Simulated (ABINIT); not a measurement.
# Converging GW for BAs (P6_3mc) in ABINIT

Wanted: a converged G0W0 gap of BAs (P6_3mc), or an estimate of the limit.

Program: ABINIT 10.8.3. Level of theory: LDA and many-body steps on it, plane waves. Results are calculated unless marked as measured.

## Step 1: Starting point

It takes space group P6_3mc (No. 186, hexagonal). Conventional cell: a = 3.391 Å, b = 3.391 Å, c = 5.610 Å, α = 90.00°, β = 90.00°, γ = 120.00°. Nearest to B lie 4 As at 2.08 to 2.10 Å. As has 4 B at 2.08 to 2.10 Å nearest. Farther neighbours are not listed.

The cell and positions are those that the Materials Project relaxed with its own functionals (PBE, PBE+U or r2SCAN), kept fixed. This is not the form that BAs usually takes at ambient conditions.

## Step 2: Empty states on the mesh, 3×3×2 mesh, 693 bands

This step: ABINIT 10.8.3; DFT, LDA, plane waves, norm-conserving pseudopotentials.

The sums over transitions need many empty states on a uniform mesh; this step solves for them.

The input, run.abi:

```
acell 3*1.0 Angstrom
rprim 
  3.390934005812 -0.000000000003 0.000000000000
  -1.695467002904 2.936634991591 0.000000000000
  0.000000000000 0.000000000000 5.609546000000
ntypat 2
znucl 5 33
natom 4
typat 1 1 2 2
xred 
  0.333333333333 0.666666666667 0.374676000000
  0.666666666667 0.333333333333 0.874676000000
  0.333333333333 0.666666666667 0.000323000000
  0.666666666667 0.333333333333 0.500323000000
pp_dirpath "pseudos"
pseudos "B.upf, As.upf"
ecut 44
ngkpt 3 3 2
nshiftk 1
shiftk 0 0 0
kptopt 1
chksymbreak 0
irdden 1
istwfk *1
nband 693
prtvol 0
optdriver 6
gwr_task "HDIAGO"
paral_kgb 0
occopt 1
indata_prefix "in"
outdata_prefix "out"
tmpdata_prefix "tmp"
```

Command:

```console
OMP_NUM_THREADS=1 mpirun -n 8 abinit run.abi > log
```

The program printed:

```text
.Version 10.8.3 of ABINIT. v10.8.2 released Aug 2026.

 Symmetries : space group P6_3 m c (#186); Bravais hP (primitive hexag.)
[... echo of the input left out ...]
== DATASET  1 ==================================================================
-   mpi_nproc: 8, omp_nthreads: 1 (-1 if OMP is not activated)

--- !DatasetInfo
iteration_state: {dtset: 1, }
dimensions: {natom: 4, nkpt: 6, mband: 693, nsppol: 1, nspinor: 1, nspden: 1, mpw: 5275, }
cutoff_energies: {ecut:  44.0, pawecutdg:  -1.0, }
[...]
Indirect band gap semiconductor
 Fundamental gap:     1.377 (eV)
   VBM:     7.671 (eV) at k: [ 0.0000E+00,  0.0000E+00,  0.0000E+00]
   CBM:     9.049 (eV) at k: [ 3.3333E-01,  3.3333E-01,  0.0000E+00]
 Direct gap:         2.029 (eV) at k: [ 0.0000E+00,  0.0000E+00,  0.0000E+00]

== END DATASET(S) ==============================================================
================================================================================

 -outvars: echo values of variables after computation  --------
           etotal      0.0000000000E+00
            nband         693
             nkpt           6
          spgroup         186
 [... the other variables as echoed above ...]

 Calculation completed.
```

Elapsed: 41 s, on 8 MPI ranks of AMD EPYC 9B45 (Zen 5), shared host; peak memory 11 GiB.

This step gave:

```
gap                                                           : 1.377 eV
k of the valence top                                          : 0, 0, 0
k of the conduction bottom                                    : 0.3333, 0.3333, 0
least direct gap                                              : 2.029 eV
k points computed                                             : 6
lowest point of the top converged band, above the valence top : 285.1768 eV
```

On this mesh the gap is 1.377 eV.

The density comes from a self-consistent run that is not shown.

## Step 3: Screening, 3×3×2 mesh, 156 bands, screening to 127.6 eV

The RPA dielectric matrix is built and inverted for each q.

This step: RPA screening on LDA, plane waves, norm-conserving pseudopotentials.

run.abi: that of step 2 with these lines changed.

```diff
@@ -22,10 +22,11 @@
 chksymbreak 0
-irdden 1
 istwfk *1
-nband 693
-prtvol 0
-optdriver 6
-gwr_task "HDIAGO"
-paral_kgb 0
 occopt 1
+irdwfk 1
+optdriver 3
+nband 156
+ecuteps 4.69
+inclvkb 2
+awtr 1
+symchi 1
 indata_prefix "in"
```

The program printed:

```text
.Version 10.8.3 of ABINIT. v10.8.2 released Aug 2026.

 Symmetries : space group P6_3 m c (#186); Bravais hP (primitive hexag.)
[... echo of the input left out ...]
== DATASET  1 ==================================================================
-   mpi_nproc: 8, omp_nthreads: 1 (-1 if OMP is not activated)

--- !DatasetInfo
iteration_state: {dtset: 1, }
dimensions: {natom: 4, nkpt: 6, mband: 156, nsppol: 1, nspinor: 1, nspden: 1, mpw: 5275, }
cutoff_energies: {ecut:  44.0, pawecutdg:  -1.0, }
electrons: {nelect:   5.20000000E+01, charge:   0.00000000E+00, occopt:   1.00000000E+00, tsmear:   1.00000000E-02, }

 SCREENING: Calculation of the susceptibility and dielectric matrices

 Based on a program developped by R.W. Godby, V. Olevano, G. Onida, and L. Reining.
 Incorporated in ABINIT by V. Olevano, G.-M. Rignanese, and M. Torrent.
.Using double precision arithmetic ; gwpc =  8

[... cell and pseudopotentials left out ...]
--------------------------------------------------------------------------------

 ==== K-mesh for the wavefunctions ====
 Number of points in the irreducible wedge :     6
[... list of points left out ...]
 Together with 12 symmetry operations and time-reversal symmetry
 yields    18 points in the full Brillouin Zone.

 ==== Q-mesh for the screening function ====
 Number of points in the irreducible wedge :     6
[... list of points left out ...]
 Together with 12 symmetry operations and time-reversal symmetry
 yields    18 points in the full Brillouin Zone.

 setmesh: FFT mesh size selected  =    27x   27x   48
          total number of points  =        34992

 vcoul_init : cutoff-mode = AUXILIARY_FUNCTION
 q-points for optical limit:   1
     1)      0.000010    0.000020    0.000030

- screening: taking advantage of time-reversal symmetry
- Maximum band index for partially occupied states nbvw = 26
- Remaining bands to be divided among processors   nbcw = 130
- Number of bands treated by each node ~16

 Number of electrons calculated from density =   52.0000; Expected =   52.0000
 average of density, n =  0.137946
 r_s =    1.2006
 omega_plasma =   35.8270 [eV]

 calculating chi0 at frequencies [eV] :
  1    0.000000E+00    0.000000E+00
  2    0.000000E+00    3.582700E+01

--------------------------------------------------------------------------------
  q-point number  1        q = ( 0.000000, 0.000000, 0.000000) [r.l.u.]
--------------------------------------------------------------------------------
[... chi0 elements left out ...]
 For q-point:  0.000010 0.000020 0.000030
  dielectric constant =  14.1277
  dielectric constant without local fields =  15.6479

  Average fulfillment of the sum rule on Im[epsilon] for q-point    1 :     44.20  [%]
[... wings left out ...]
  q-point number  2        q = ( 0.333333, 0.000000, 0.000000) [r.l.u.]
--------------------------------------------------------------------------------
[... chi0 elements left out ...]
  Average fulfillment of the sum rule on Im[epsilon] for q-point    2 :     46.45  [%]

 [... 4 further q-points ...]
```

Wall time 11 s (8 MPI ranks); peak memory 2 GiB.

This step gave:

```yaml
eps_infinity_with_local_fields_on_this_mesh_along_the_program_s_q_direction: 14.13
the_same_without_local_fields: 15.65
plasma_frequency: 35.83 eV
plane_waves_in_the_screening_matrix: 185
```

Local fields lower ε∞ by 10 %. On a Γ-centred mesh this coarse the value itself is usually too large, while a short band sum pulls it down.

## Step 4: 156 bands, 127.6 eV

The self-energy is evaluated for the states that the input lists, and the levels follow from it, in one-shot runs by the linearised quasiparticle equation.

This step: G0W0 on LDA, plane waves, norm-conserving pseudopotentials.

run.abi: that of step 3 with these lines changed.

```diff
@@ -25,8 +25,19 @@
 irdwfk 1
-optdriver 3
+optdriver 4
 nband 156
+gwcalctyp 0
+ecutsigx 44
+symsigma 1
+nkptgw 3
+kptgw 
+  0.0000000000 0.0000000000 0.0000000000
+  0.3333333333 0.3333333333 0.0000000000
+  0.0000000000 0.0000000000 0.5000000000
+bdgw 
+  25 29
+  24 29
+  23 28
 ecuteps 4.69
-inclvkb 2
-awtr 1
-symchi 1
+irdscr 1
+ppmodel 1
 indata_prefix "in"
```

The program printed:

```text
.Version 10.8.3 of ABINIT. v10.8.2 released Aug 2026.

 Symmetries : space group P6_3 m c (#186); Bravais hP (primitive hexag.)
[... echo of the input left out ...]
== DATASET  1 ==================================================================
-   mpi_nproc: 8, omp_nthreads: 1 (-1 if OMP is not activated)

--- !DatasetInfo
iteration_state: {dtset: 1, }
dimensions: {natom: 4, nkpt: 6, mband: 156, nsppol: 1, nspinor: 1, nspden: 1, mpw: 5275, }
cutoff_energies: {ecut:  44.0, pawecutdg:  -1.0, }
electrons: {nelect:   5.20000000E+01, charge:   0.00000000E+00, occopt:   1.00000000E+00, tsmear:   1.00000000E-02, }

 SIGMA: Calculation of the GW corrections

 Based on a program developped by R.W. Godby, V. Olevano, G. Onida, and L. Reining.
 Incorporated in ABINIT by V. Olevano, G.-M. Rignanese, and M. Torrent.
.Using double precision arithmetic ; gwpc =  8

[... cell and pseudopotentials left out ...]
--------------------------------------------------------------------------------

 ==== K-mesh for the wavefunctions ====
 Number of points in the irreducible wedge :     6
[... list of points left out ...]
 Together with 12 symmetry operations and time-reversal symmetry
 yields    18 points in the full Brillouin Zone.

 ==== Q-mesh for screening function ====
 Number of points in the irreducible wedge :     6
[... list of points left out ...]
 Together with 12 symmetry operations and time-reversal symmetry
 yields    18 points in the full Brillouin Zone.

 vcoul_init : cutoff-mode = AUXILIARY_FUNCTION
 q-points for optical limit:   1
     1)      0.000010    0.000020    0.000030
 setmesh: FFT mesh size selected  =    36x   36x   64
          total number of points  =        82944

 Number of electrons calculated from density =   52.0000; Expected =   52.0000
 average of density, n =  0.137946
 r_s =    1.2006
 omega_plasma =   35.8270 [eV]

 === KS Band Gaps ===
  >>>> For spin  1
   Minimum direct gap =   2.0288 [eV], located at k-point      :   0.0000  0.0000  0.0000
   Fundamental gap    =   1.3774 [eV], Top of valence bands at :   0.0000  0.0000  0.0000
                                       Bottom of conduction at :   0.3333  0.3333  0.0000
 SIGMA fundamental parameters:
 PLASMON POLE MODEL  1
 number of plane-waves for SigmaX                 5275
 number of plane-waves for SigmaC and W            185
 number of plane-waves for wavefunctions          5275
 number of bands                                   156
 number of independent spin polarizations            1
 number of spinorial components                      1
 number of k-points in IBZ                           6
 number of q-points in IBZ                           6
 number of symmetry operations                      12
 number of k-points in BZ                           18
 number of q-points in BZ                           18
 number of frequencies for dSigma/dE                 9
 frequency step for dSigma/dE [eV]                0.25
 number of omega for Sigma on real axis              0
 max omega for Sigma on real axis  [eV]           0.00
 zcut for avoiding poles [eV]                     0.10

 EPSILON^-1 parameters (SCR file):
 dimension of the eps^-1 matrix on file            185
 dimension of the eps^-1 matrix used               185
 number of plane-waves for wavefunctions          5275
 number of bands                                   156
 number of q-points in IBZ                           6
 number of frequencies                               2
 number of real frequencies                          1
 number of imag frequencies                          1

 matrix elements of self-energy operator (all in [eV])

 Perturbative Calculation

--- !SelfEnergy_ee
iteration_state: {dtset: 1, }
kpoint     : [   0.000,    0.000,    0.000, ]
spin       : 1
KS_gap     :    2.029
QP_gap     :    2.706
Delta_QP_KS:    0.677
data: !SigmaeeData |
     Band     E0 <VxcDFT>   SigX SigC(E0)      Z dSigC/dE  Sig(E)    E-E0       E
       25   7.671 -14.446 -15.805   1.215   0.806  -0.241 -14.562  -0.115   7.556
       26   7.671 -14.446 -15.805   1.215   0.806  -0.241 -14.562  -0.115   7.556
       27   9.700 -13.516  -8.127  -4.692   0.806  -0.240 -12.954   0.562  10.262
       28  10.385 -12.997  -7.858  -4.269   0.811  -0.233 -12.292   0.706  11.091
       29  10.385 -12.997  -7.858  -4.269   0.811  -0.233 -12.292   0.706  11.091

--- !SelfEnergy_ee
iteration_state: {dtset: 1, }
kpoint     : [   0.333,    0.333,    0.000, ]
spin       : 1
KS_gap     :    5.814
QP_gap     :    6.537
Delta_QP_KS:    0.724
data: !SigmaeeData |
     Band     E0 <VxcDFT>   SigX SigC(E0)      Z dSigC/dE  Sig(E)    E-E0       E
       24   3.000 -12.834 -15.443   2.213   0.797  -0.255 -13.150  -0.316   2.684
[...]
--- !SelfEnergy_ee
iteration_state: {dtset: 1, }
kpoint     : [   0.000,    0.000,    0.500, ]
spin       : 1
KS_gap     :    3.951
QP_gap     :    4.752
Delta_QP_KS:    0.802
data: !SigmaeeData |
     Band     E0 <VxcDFT>   SigX SigC(E0)      Z dSigC/dE  Sig(E)    E-E0       E
[...]
26   6.440 -14.083 -15.873   1.569   0.803  -0.246 -14.261  -0.178   6.261
       27  10.391 -13.514  -7.982  -4.759   0.806  -0.240 -12.891   0.623  11.014
       28  10.391 -13.514  -7.982  -4.759   0.806  -0.240 -12.891   0.623  11.014

== END DATASET(S) ==============================================================
================================================================================

 -outvars: echo values of variables after computation  --------
           etotal      0.0000000000E+00
            nband         156
             nkpt           6
          spgroup         186
 [... the other variables as echoed above ...]

 Calculation completed.
```

Run time: 4.9 s. Hardware: 8 MPI ranks; peak memory 1.4 GiB.

This step gave:

| Item | Value |
| --- | --- |
| G0W0 gap on the points computed | 1.892 eV |
| starting gap on the mesh | 1.377 eV |
| k of the valence top | 0, 0, 0 |
| k of the conduction bottom | 0.3333, 0.3333, 0 |
| Z at the valence top | 0.806 |
| Z at the conduction bottom | 0.824 |
| least direct G0W0 gap on the computed points | 2.706 eV |

The gap on the mesh goes from 1.38 eV to 1.89 eV, a correction of +0.51 eV.

## Step 5: Screening, 3×3×2 mesh, 224 bands, screening to 169 eV

This step: RPA screening on LDA, plane waves, norm-conserving pseudopotentials.

run.abi: that of step 4 with these lines changed.

```diff
@@ -25,19 +25,8 @@
 irdwfk 1
-optdriver 4
-nband 156
-gwcalctyp 0
-ecutsigx 44
-symsigma 1
-nkptgw 3
-kptgw 
-  0.0000000000 0.0000000000 0.0000000000
-  0.3333333333 0.3333333333 0.0000000000
-  0.0000000000 0.0000000000 0.5000000000
-bdgw 
-  25 29
-  24 29
-  23 28
-ecuteps 4.69
-irdscr 1
-ppmodel 1
+optdriver 3
+nband 224
+ecuteps 6.21
+inclvkb 2
+awtr 1
+symchi 1
 indata_prefix "in"
```

The program printed:

```text
.Version 10.8.3 of ABINIT. v10.8.2 released Aug 2026.

 Symmetries : space group P6_3 m c (#186); Bravais hP (primitive hexag.)
[... echo of the input left out ...]
== DATASET  1 ==================================================================
-   mpi_nproc: 8, omp_nthreads: 1 (-1 if OMP is not activated)

--- !DatasetInfo
iteration_state: {dtset: 1, }
dimensions: {natom: 4, nkpt: 6, mband: 224, nsppol: 1, nspinor: 1, nspden: 1, mpw: 5275, }
cutoff_energies: {ecut:  44.0, pawecutdg:  -1.0, }
electrons: {nelect:   5.20000000E+01, charge:   0.00000000E+00, occopt:   1.00000000E+00, tsmear:   1.00000000E-02, }

 SCREENING: Calculation of the susceptibility and dielectric matrices

 Based on a program developped by R.W. Godby, V. Olevano, G. Onida, and L. Reining.
 Incorporated in ABINIT by V. Olevano, G.-M. Rignanese, and M. Torrent.
.Using double precision arithmetic ; gwpc =  8

[... cell and pseudopotentials left out ...]
--------------------------------------------------------------------------------

 ==== K-mesh for the wavefunctions ====
 Number of points in the irreducible wedge :     6
[... list of points left out ...]
 Together with 12 symmetry operations and time-reversal symmetry
 yields    18 points in the full Brillouin Zone.

 ==== Q-mesh for the screening function ====
 Number of points in the irreducible wedge :     6
[... list of points left out ...]
 Together with 12 symmetry operations and time-reversal symmetry
 yields    18 points in the full Brillouin Zone.

 setmesh: FFT mesh size selected  =    27x   27x   48
          total number of points  =        34992

 vcoul_init : cutoff-mode = AUXILIARY_FUNCTION
 q-points for optical limit:   1
     1)      0.000010    0.000020    0.000030

- screening: taking advantage of time-reversal symmetry
- Maximum band index for partially occupied states nbvw = 26
- Remaining bands to be divided among processors   nbcw = 198
- Number of bands treated by each node ~24

 Number of electrons calculated from density =   52.0000; Expected =   52.0000
 average of density, n =  0.137946
 r_s =    1.2006
 omega_plasma =   35.8270 [eV]

 calculating chi0 at frequencies [eV] :
  1    0.000000E+00    0.000000E+00
  2    0.000000E+00    3.582700E+01

--------------------------------------------------------------------------------
  q-point number  1        q = ( 0.000000, 0.000000, 0.000000) [r.l.u.]
--------------------------------------------------------------------------------
[... chi0 elements left out ...]
 For q-point:  0.000010 0.000020 0.000030
  dielectric constant =  14.1231
  dielectric constant without local fields =  15.6542

  Average fulfillment of the sum rule on Im[epsilon] for q-point    1 :     53.29  [%]
[... wings left out ...]
  q-point number  2        q = ( 0.333333, 0.000000, 0.000000) [r.l.u.]
--------------------------------------------------------------------------------
[... chi0 elements left out ...]
  Average fulfillment of the sum rule on Im[epsilon] for q-point    2 :     55.69  [%]

 [... 4 further q-points ...]
```

It took 16 s on 8 MPI ranks; peak memory 2.3 GiB.

Numbers from this step:

```yaml
eps_infinity_with_local_fields_on_this_mesh_along_the_program_s_q_direction: 14.12
the_same_without_local_fields: 15.65
plasma_frequency: 35.83 eV
plane_waves_in_the_screening_matrix: 287
```

[end of part 1 of 2]

[Paths, hosts, dates, memory and timing lines, banners, echoed tables and standing remarks are left out of the program output.]

[Logs are printed without paths, hosts, clocks, repeated set-up lines and the standing remarks that a program may print on its own settings, such as how far it seeks lower states.]

[Runs of the session that timed out or met a known fault of the program may be left out.]

[Hosts, paths, dates, database ids (printed as entryN), source tags and the programs' standing remarks are cut or masked in the printed files.]

[G0W0 gaps are taken among the corrected bands and points alone; a level outside them can change the order at an edge.]

[Where the unnamed code stands beside ABINIT at settings called matched, ABINIT's density can come from a denser mesh and the files from another edition; pairs whose starting gaps differed by over 0.03 eV were left out, so agreement reads better than it is.]
